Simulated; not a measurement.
# Bi_C in Be2C (Fm-3m), charge −1, part 2 of 2

Aim: the structure, spin and electronic states of Bi_C in Be2C (Fm-3m) with charge −1. The model is a cell of 36 host atoms with 1 C taken out and 1 Bi put in.

Plane-wave PAW DFT, LDA; relaxation and single points of a defect supercell at fixed charge in a uniform background.

So far: The structure; Geometry, LDA.

## 3. Single point

Level of this step: plane-wave PAW DFT, LDA; single point of a charged defect supercell on the structure relaxed with LDA; PAW set soft_1.

This run also reports how far each state near the gap is spread.

Contents of qm1.point/input.yaml:

```yaml
crystal:
  checkpoint: "../qm1.relax.run"
  host: checkpoint
total_charge: -1
basis:
  ecutwfc: 420
  xc_grid: 2
hamiltonian:
  xc: lda
  pseudopotentials: { kind: paw, paw: { folder: soft_1 }, xc_functional: pbe }
kpoints:
  mp_grid: { grid: [2, 2, 2], shift: [0.5, 0.5, 0.5] }
scf:
  occupations: { method: fixed }
  max_iter: 80
output:
  forces: true
  eigenvalues: true
  charged_corrections:
    epsilon: 6.91
    static_epsilon: 13.69
    defect_position: [0.5, 0.5, 0.666667]
  eigenstates: { localisation: true }
  populations: true
  band_densities: [{ bands: [v1, v1] }, { bands: [c1, c1] }]
  write_density: true
  write_potential: true
  volumetric_format: npy
checkpoint:
  write: "../qm1.point.run"
  compress: false
  write_wavefunctions: false
  write_every: 100000
```

Started as:

```sh
> dft run input.yaml --threads 4 --pin off --max-ram 15073MiB --backend cpu --events-out ev --progress --plain --runs-dir out
```

Numbers of over 12 decimals in the logs are rounded to 6 here.

The program printed:

```text
[...]
crystal.checkpoint: the structure is that of <dir>, a `relax` run, at its step 7: its result, under lda at a charge of -1 e; 36 atoms read, 0 with a starting moment; no density is read with it (checkpoint.read); crystal.structure_sha256 for this input is
[...]
Crystal: 36 atoms, lattice volume = 233.190 Å³
Basis set: ecut = 420 eV, 4543 PW (Γ), exchange–correlation on 90×90×128 points (8 copies of the dense FFT grid, shifted against one another)
Bands: 90, of which v1, the nominal top of the filled ones, is band 54 counted from 1 (53 counted from 0)
Symmetry: 1 space group operations
[...]
k-points: 4 of 8 (time reversal used)
[...]
SCF iter   1: F=—  HF=-16870.286974 eV  |F-HF|=—  |Δ(HF+E_count)|=         —  Δρ=8.89e-2  dr2=2.53e1  ethr=3.10e-3  ⟨swp⟩=5.8  Hψ=1544  notcnv=0  defer=133
[...]
SCF iter   9: F=-16862.327030 eV  HF=-16862.327030 eV  |F-HF|=4.55e-10  |Δ(HF+E_count)|=   3.02e-8  Δρ=1.39e-6  dr2=3.24e-9  ethr=9.26e-11  ⟨swp⟩=23.8  Hψ=3549  notcnv=0
SCF 1 converged in 9 iterations: F = -16862.327030 eV  dr2 = 3.24e-9
[...]
SCF converged after 9 iterations
Free energy (F): -16862.327030 eV
[...]
Internal energy: -16862.327030 eV  (E = F + TS)
E sigma→0 (E₀):  -16862.327030 eV
Fermi energy:    14.087954 eV
[...]
--- Forces (eV/Å), atoms counted from 1 ---
  atom   1  Be    -0.00207753    -0.00328605     0.00344515
  atom   2  Be     0.00098077    -0.00170819     0.00614157
  [... 1 atom left out ...]
  atom   4  Be     0.00059132    -0.00103426     0.00224947
  [... 2 atoms left out ...]
  atom   7  Be    -0.00234834     0.00070487    -0.00053113
  [... 5 atoms left out ...]
  atom  13  Be     0.00013123     0.00171901    -0.00434170
  [... 3 atoms left out ...]
  atom  17  Be    -0.00909231    -0.00013955    -0.00135981
  [... 4 atoms left out ...]
  atom  22  Be     0.00761565     0.00091077    -0.00027140
  [... 3 atoms left out ...]
  atom  26  Be     0.00356608    -0.00562770     0.00223329
  atom  27  C     -0.00832327    -0.00117455     0.00557048
  [... 4 atoms left out ...]
  atom  32  Be     0.00207018     0.00450879    -0.00317679
  [... 2 atoms left out ...]
  atom  35  Be    -0.00129293     0.00638316    -0.00274641
  atom  36  Bi    -0.00042895    -0.00229699    -0.00666408
  max |Σ_I F_I| component: 2.31e-6 eV/Å
--- Charged-cell corrections in eV (Makov–Payne, q = -1.000 e, ε = 6.910 of the electrons, 13.690 with the ions) ---
[...]
E_corr1          = +0.471818  (monopole, q²α_M/2εL)
  F Makov-Payne    = n/a  (the rows are of the electrons' constant alone; dft place-levels tells what screens the charge)
[...]
--- Band table (eV) ---
[...]
[... further k-points left out ...]
--- Löwdin populations: 36 sites ---
  site symbol       q [e]
     0     Be      0.5268
     1     Be      0.5454
  [... 1 atom left out ...]
     3     Be      0.5500
  [... 2 atoms left out ...]
     6     Be      0.5341
  [... 5 atoms left out ...]
    12     Be      0.5500
  [... 3 atoms left out ...]
    16     Be      0.5568
  [... 4 atoms left out ...]
    21     Be      0.5502
  [... 3 atoms left out ...]
    25     Be      0.5570
    26      C      6.2849
  [... 4 atoms left out ...]
    31     Be      0.5329
  [... 2 atoms left out ...]
    34     Be      0.5550
    35     Bi     16.9482
  spilling = 0.080154 (of n_electrons = 108.000000)
--- Band densities, each state counted as filled ---
  window                                       electrons  max residual (eV)  cut levels
  bands: [v1, v1]                               2.000000             3.0e-9           0
  bands: [c1, c1]                               2.000000             4.2e-4           0
```

It took 5.7 s on 4 threads of Arm Neoverse V2, shared host; peak memory 0.68 GiB; 19 s of CPU time.

Reading the cycles: dr2 is the Hartree energy of the density residual (eV), the measure of convergence; HF is the Harris–Foulkes estimate of the energy, which meets the free energy F at convergence.

From eigenstates.tsv, first k-point; energies on the run's zero. The participation number counts the atoms that a state is spread over, of 36; bands count from 0.

```
spin  band  energy (eV)  occupation  participation  largest share on  share
both    48        9.343        2.00           22.3                C3   0.09
both    49        9.825        2.00           18.7               C30   0.08
both    50       10.857        2.00           13.7              Bi36   0.17
both    51       11.284        2.00           21.8              Bi36   0.09
both    52       11.996        2.00            9.8                C9   0.19
both    53       12.871        2.00           34.7              Bi36   0.04
both    54       14.196        0.00           31.8                C9   0.05
both    55       14.751        0.00           31.8              Be35   0.05
both    56       14.812        0.00           30.5              Be10   0.04
both    57       15.035        0.00           30.6              Be35   0.06
both    58       15.250        0.00           28.4              Be34   0.08
```

Valence electrons by atom (Löwdin), nearest atoms first, with the excess over far atoms of the same element, which can also hold differences between inequivalent host sites (the log counts sites from 0):

```
atom  distance from the centre (Å)  electrons  excess
Bi36                          0.01     16.948       -
Be32                          2.18      0.533  -0.014
Be22                          2.19      0.550   0.004
 Be4                          2.19      0.550   0.004
Be13                          2.19      0.550   0.004
Be26                          2.20      0.557   0.011
 Be7                          2.20      0.534  -0.012
Be17                          2.20      0.557   0.010
```

Smooth density of the highest filled band in the ac plane at fractional y = 0.500, through the centre, with atoms of C and Bi within 0.45 Å of it.

Ten steps, logarithmic in the rise over the least value, from '0' (0.12 × 1e-2 Å⁻³) to '9' (3.16 × 1e-2 Å⁻³), each cell a mean:
```
98631047998534469
88754446787557656
57765554566467875
45654443333457765
45555555554445544
55456667776544566
87436777777742688
99625777777862589
99733687777774379
77643577777775446
44554456666655554
45666443344445555
56776544444555665
65776567765555677
97555378985333589
98632169997212368
88641058998445557
87642346887556666
66433444665446765
55544334444335565
56665445544433455
66776457764333467
86566468986213578
87434258998302579
```
Columns run along a (6.0 Å), rows up along c (9.1 Å). Atoms in or near the plane, at fractional coordinates: C at (0.99, 0.01), C at (0.01, 0.32), C at (0.00, 0.67), C at (0.50, 0.00), C at (0.50, 0.33), Bi at (0.50, 0.67).

Smooth density of the lowest empty band in the ac plane at fractional y = 0.500, through the centre, with atoms of C and Bi within 0.45 Å of it.

Values in units of 1e-2 Å⁻³, 13 rows by 16 columns, each cell a mean:
```
1.6 1.7 0.8 0.3 0.3 0.3 0.5 1.5 2.7 1.9 0.6 0.3 0.5 0.6 0.7 1.2
1.0 0.7 0.4 0.2 0.3 0.5 0.5 0.6 0.8 0.9 0.7 0.5 0.8 1.3 1.6 1.4
1.0 1.1 1.0 0.7 0.5 0.4 0.6 0.7 0.8 0.9 1.0 0.9 0.6 0.5 0.6 0.8
1.8 1.0 0.5 0.4 0.4 0.4 0.6 1.1 1.2 0.7 0.6 0.6 0.6 1.0 2.0 2.5
2.9 2.6 1.3 0.5 0.4 0.5 0.6 1.1 1.4 0.9 0.4 0.4 0.3 0.4 1.1 2.2
0.9 0.8 0.6 0.6 0.8 1.0 1.0 0.9 0.8 0.7 0.5 0.5 0.8 1.0 0.9 0.8
1.3 1.4 1.2 0.8 0.6 0.7 0.8 0.8 0.7 0.7 0.6 0.4 0.4 0.5 0.7 1.0
0.9 0.9 1.0 0.9 0.5 0.4 1.1 1.9 1.4 0.6 0.4 0.4 0.3 0.4 0.8 1.0
2.8 2.3 0.9 0.3 0.3 0.3 0.6 1.6 2.1 1.1 0.4 0.2 0.2 0.4 1.5 3.0
1.9 1.9 1.2 0.5 0.4 0.5 0.4 0.5 1.0 1.0 0.6 0.4 0.5 0.6 0.6 1.2
0.7 0.6 0.4 0.3 0.3 0.4 0.4 0.3 0.2 0.3 0.4 0.3 0.3 0.4 0.6 0.7
0.9 0.7 0.7 0.6 0.5 0.5 0.7 0.6 0.4 0.4 0.5 0.5 0.4 0.6 1.0 1.1
3.0 1.8 0.5 0.3 0.3 0.4 0.9 1.6 1.5 0.8 0.3 0.3 0.3 0.7 2.2 3.1
```
Columns run along a (6.0 Å), rows up along c (9.1 Å). Atoms in or near the plane, at fractional coordinates: C at (0.99, 0.01), C at (0.01, 0.32), C at (0.00, 0.67), C at (0.50, 0.00), C at (0.50, 0.33), Bi at (0.50, 0.67).

Valence density in the ac plane at fractional y = 0.500, through the centre, with atoms of C and Bi within 0.45 Å of it. It is the smooth field of the valence electrons, not physical close to the nuclei.

Ten steps, logarithmic in the rise over the least value, from '0' (0.2 e/Å³) to '9' (7.7 e/Å³), each cell a mean:
```
66431135666421246
55420013455421124
33210001233321012
11101122111111111
20002344321001233
42112467653102344
64212479985312456
66421379997421356
66531258998631246
55431135787631124
34321012455431002
12221000123221001
21111222111101122
42101344421001344
54211356653101356
66421246665311356
66531135665421246
56531024555421124
34431002344321012
12221111222211111
21001233321012333
42101345542012455
64311356654212466
66421246665311356
```
Columns run along a (6.0 Å), rows up along c (9.1 Å). Atoms in or near the plane, at fractional coordinates: C at (0.99, 0.01), C at (0.01, 0.32), C at (0.00, 0.67), C at (0.50, 0.00), C at (0.50, 0.33), Bi at (0.50, 0.67).

## 4. Single point

Contents of qm1.s4/input.yaml:

```yaml
crystal:
  checkpoint: "../qm1.relax.run"
  host: checkpoint
total_charge: -1
basis:
  ecutwfc: 420
  xc_grid: 2
hamiltonian:
  xc: lda
  pseudopotentials: { kind: paw, paw: { folder: soft_1 }, xc_functional: pbe }
kpoints:
  mp_grid: { grid: [2, 2, 2], shift: [0.5, 0.5, 0.5] }
scf:
  occupations: { method: fixed }
  max_iter: 80
  eigensolver: { kind: davidson }
output:
  forces: true
  eigenvalues: true
  charged_corrections:
    epsilon: 6.91
    static_epsilon: 13.69
    defect_position: [0.5, 0.5, 0.666667]
checkpoint:
  write: "../qm1.s4.run"
  compress: false
  write_wavefunctions: false
  write_every: 100000
```

The program printed:

```text
[...]
davidson cushion auto → on  (no smearing: the cushion is to keep the highest requested band from converging to the state above it; pin scf.eigensolver.cushion to override)
Crystal: 36 atoms, lattice volume = 233.190 Å³
Basis set: ecut = 420 eV, 4543 PW (Γ), exchange–correlation on 90×90×128 points (8 copies of the dense FFT grid, shifted against one another)
Bands: 90, of which v1, the nominal top of the filled ones, is band 54 counted from 1 (53 counted from 0)
Symmetry: 1 space group operations
[...]
k-points: 4 of 8 (time reversal used)
[...]
SCF iter   1: F=—  HF=-16870.184687 eV  |F-HF|=—  |Δ(HF+E_count)|=         —  Δρ=8.90e-2  dr2=2.53e1  ethr=1.00e-1  ⟨swp⟩=6.0  Hψ=1464  notcnv=0
[...]
SCF iter   9: F=-16862.327030 eV  HF=-16862.327030 eV  |F-HF|=2.83e-9  |Δ(HF+E_count)|=   5.27e-8  Δρ=1.86e-6  dr2=8.05e-9  ethr=4.36e-10  ⟨swp⟩=3.0  Hψ=889  notcnv=0
[...]
atom   1  Be    -0.00208202    -0.00328984     0.00343174
  atom   2  Be     0.00098139    -0.00170598     0.00615634
  [... 1 atom left out ...]
  atom   4  Be     0.00059520    -0.00103235     0.00225119
  [... 2 atoms left out ...]
  atom   7  Be    -0.00235226     0.00070464    -0.00054118
  [... 5 atoms left out ...]
  atom  13  Be     0.00012585     0.00171631    -0.00434279
  [... 3 atoms left out ...]
  atom  17  Be    -0.00909533    -0.00013865    -0.00135142
  [... 4 atoms left out ...]
  atom  22  Be     0.00761430     0.00090657    -0.00027283
  [... 3 atoms left out ...]
  atom  26  Be     0.00356876    -0.00562839     0.00224039
  atom  27  C     -0.00832943    -0.00116996     0.00557886
  [... 4 atoms left out ...]
  atom  32  Be     0.00207128     0.00450668    -0.00316248
  [... 2 atoms left out ...]
  atom  35  Be    -0.00129813     0.00637891    -0.00274892
  atom  36  Bi    -0.00042890    -0.00229731    -0.00666571
  max |Σ_I F_I| component: 7.56e-6 eV/Å
[...]
E_corr1          = +0.471818  (monopole, q²α_M/2εL)
[...]
--- Band table (eV) ---
[...]
[... further k-points left out ...]
[key lines of the parts left out:]
SCF converged after 9 iterations
Free energy (F): -16862.327030 eV
Fermi energy:    14.087954 eV
```

It took 5.4 s on 4 threads; peak memory 0.72 GiB.

## 5. Single point

qm1.s5/input.yaml, as its differences from qm1.s4/input.yaml of step 4:

```diff
@@ -15,3 +15,3 @@
   max_iter: 80
-  eigensolver: { kind: davidson }
+  mixing: { algorithm: broyden }
 output:
@@ -24,3 +24,3 @@
 checkpoint:
-  write: "../qm1.s4.run"
+  write: "../qm1.s5.run"
   compress: false
```

The program printed:

```text
[...]
Crystal: 36 atoms, lattice volume = 233.190 Å³
Basis set: ecut = 420 eV, 4543 PW (Γ), exchange–correlation on 90×90×128 points (8 copies of the dense FFT grid, shifted against one another)
Bands: 90, of which v1, the nominal top of the filled ones, is band 54 counted from 1 (53 counted from 0)
Symmetry: 1 space group operations
[...]
k-points: 4 of 8 (time reversal used)
[...]
SCF iter   1: F=—  HF=-16870.286974 eV  |F-HF|=—  |Δ(HF+E_count)|=         —  Δρ=8.89e-2  dr2=2.53e1  ethr=3.10e-3  ⟨swp⟩=5.8  Hψ=1544  notcnv=0  defer=133
[...]
SCF iter   9: F=-16862.327030 eV  HF=-16862.327030 eV  |F-HF|=5.46e-10  |Δ(HF+E_count)|=   4.49e-8  Δρ=2.38e-6  dr2=8.67e-9  ethr=9.26e-11  ⟨swp⟩=18.0  Hψ=2743  notcnv=0
SCF 1 converged in 9 iterations: F = -16862.327030 eV  dr2 = 8.67e-9
[...]
SCF converged after 9 iterations
[...]
atom   1  Be    -0.00207185    -0.00328100     0.00344496
  atom   2  Be     0.00096295    -0.00172630     0.00614736
  [... 1 atom left out ...]
  atom   4  Be     0.00059372    -0.00103219     0.00225305
  [... 2 atoms left out ...]
  atom   7  Be    -0.00235467     0.00069905    -0.00054095
  [... 5 atoms left out ...]
  atom  13  Be     0.00011821     0.00171826    -0.00433215
  [... 3 atoms left out ...]
  atom  17  Be    -0.00910831    -0.00011106    -0.00134931
  [... 4 atoms left out ...]
  atom  22  Be     0.00761474     0.00089755    -0.00026229
  [... 3 atoms left out ...]
  atom  26  Be     0.00359503    -0.00564335     0.00224325
  atom  27  C     -0.00832602    -0.00117582     0.00557250
  [... 4 atoms left out ...]
  atom  32  Be     0.00207434     0.00451272    -0.00316659
  [... 2 atoms left out ...]
  atom  35  Be    -0.00131217     0.00636399    -0.00276632
  atom  36  Bi    -0.00042664    -0.00229499    -0.00666759
  max |Σ_I F_I| component: 8.68e-7 eV/Å
[...]
E_corr1          = +0.471818  (monopole, q²α_M/2εL)
[...]
--- Band table (eV) ---
[...]
[... further k-points left out ...]
[key lines of the parts left out:]
Free energy (F): -16862.327030 eV
Fermi energy:    14.087959 eV
```

It took 4.2 s on 4 threads; peak memory 0.68 GiB; 15 s of CPU time.

## 6. A series in threads

qm1.s0/input.yaml, as its differences from qm1.s5/input.yaml of step 5:

```diff
@@ -15,3 +15,2 @@
   max_iter: 80
-  mixing: { algorithm: broyden }
 output:
@@ -24,3 +23,3 @@
 checkpoint:
-  write: "../qm1.s5.run"
+  write: "../qm1.s0.run"
   compress: false
```

Single points on the same structure, on Arm Neoverse V2, shared host:

```
setting  threads  energy less the last (eV)  largest force (eV/Å)  SCF cycles   time  peak memory (GiB)
      1        1                     0.0000                 0.020           9   14 s               0.45
      2        2                     0.0000                 0.020           9  7.8 s               0.53
      4        4                     0.0000                 0.020           9  4.4 s               0.68
      8        4                     0.0000                 0.020           9  4.3 s               0.68
```

## 7. Summary of results

```json
{"charge": "−1", "total moment": "none, the run has no spin polarisation", "energy gained in the first finished relaxation of this state as set up": "13.28 eV, from the randomly displaced start", "largest displacement from the ideal sites": "0.36 Å", "neighbours of Bi36": "Be 2.19, Be 2.19, Be 2.19, Be 2.19, Be 2.19, Be 2.20, Be 2.20, Be 2.20 Å", "move of Bi36 off its site": "0.01 Å", "states at the filling edge": "highest filled above lowest empty"}
```

What this shows: At charge −1 the cell relaxes by 13.28 eV from its start (a figure that depends in part on that start) in its first finished relaxation; after the last one (LDA) atoms stand up to 0.36 Å from the ideal sites. The energy fell by 13.282 eV from the randomly displaced start; against the sites as typed, Be35 ends farthest off, by 0.36 Å, once the mean shift is taken out. Under LDA at a 2×2×2 shifted mesh, the highest filled level lies above the lowest empty one, over k-points or spin channels, which fixed occupations don't describe. Limits: the images are only 6.0 Å apart; LDA makes the gap too small and tends to spread out bound carriers; spin–orbit coupling, which can matter with heavy atoms, is left out.

[Logs are printed without paths, hosts, clocks, repeated set-up lines and the standing remarks that a program may print on its own settings, such as how far it seeks lower states.]

[Hosts, paths, dates, database ids (printed as entryN), source tags and the programs' standing remarks are cut or masked in the printed files.]

[A defect's name tells the site on which it was built; relaxed atoms can leave that site.]

[For some hosts the program warned that the k-mesh of the response run may be too coarse for force constants and the static dielectric constant; such warnings are not shown here.]
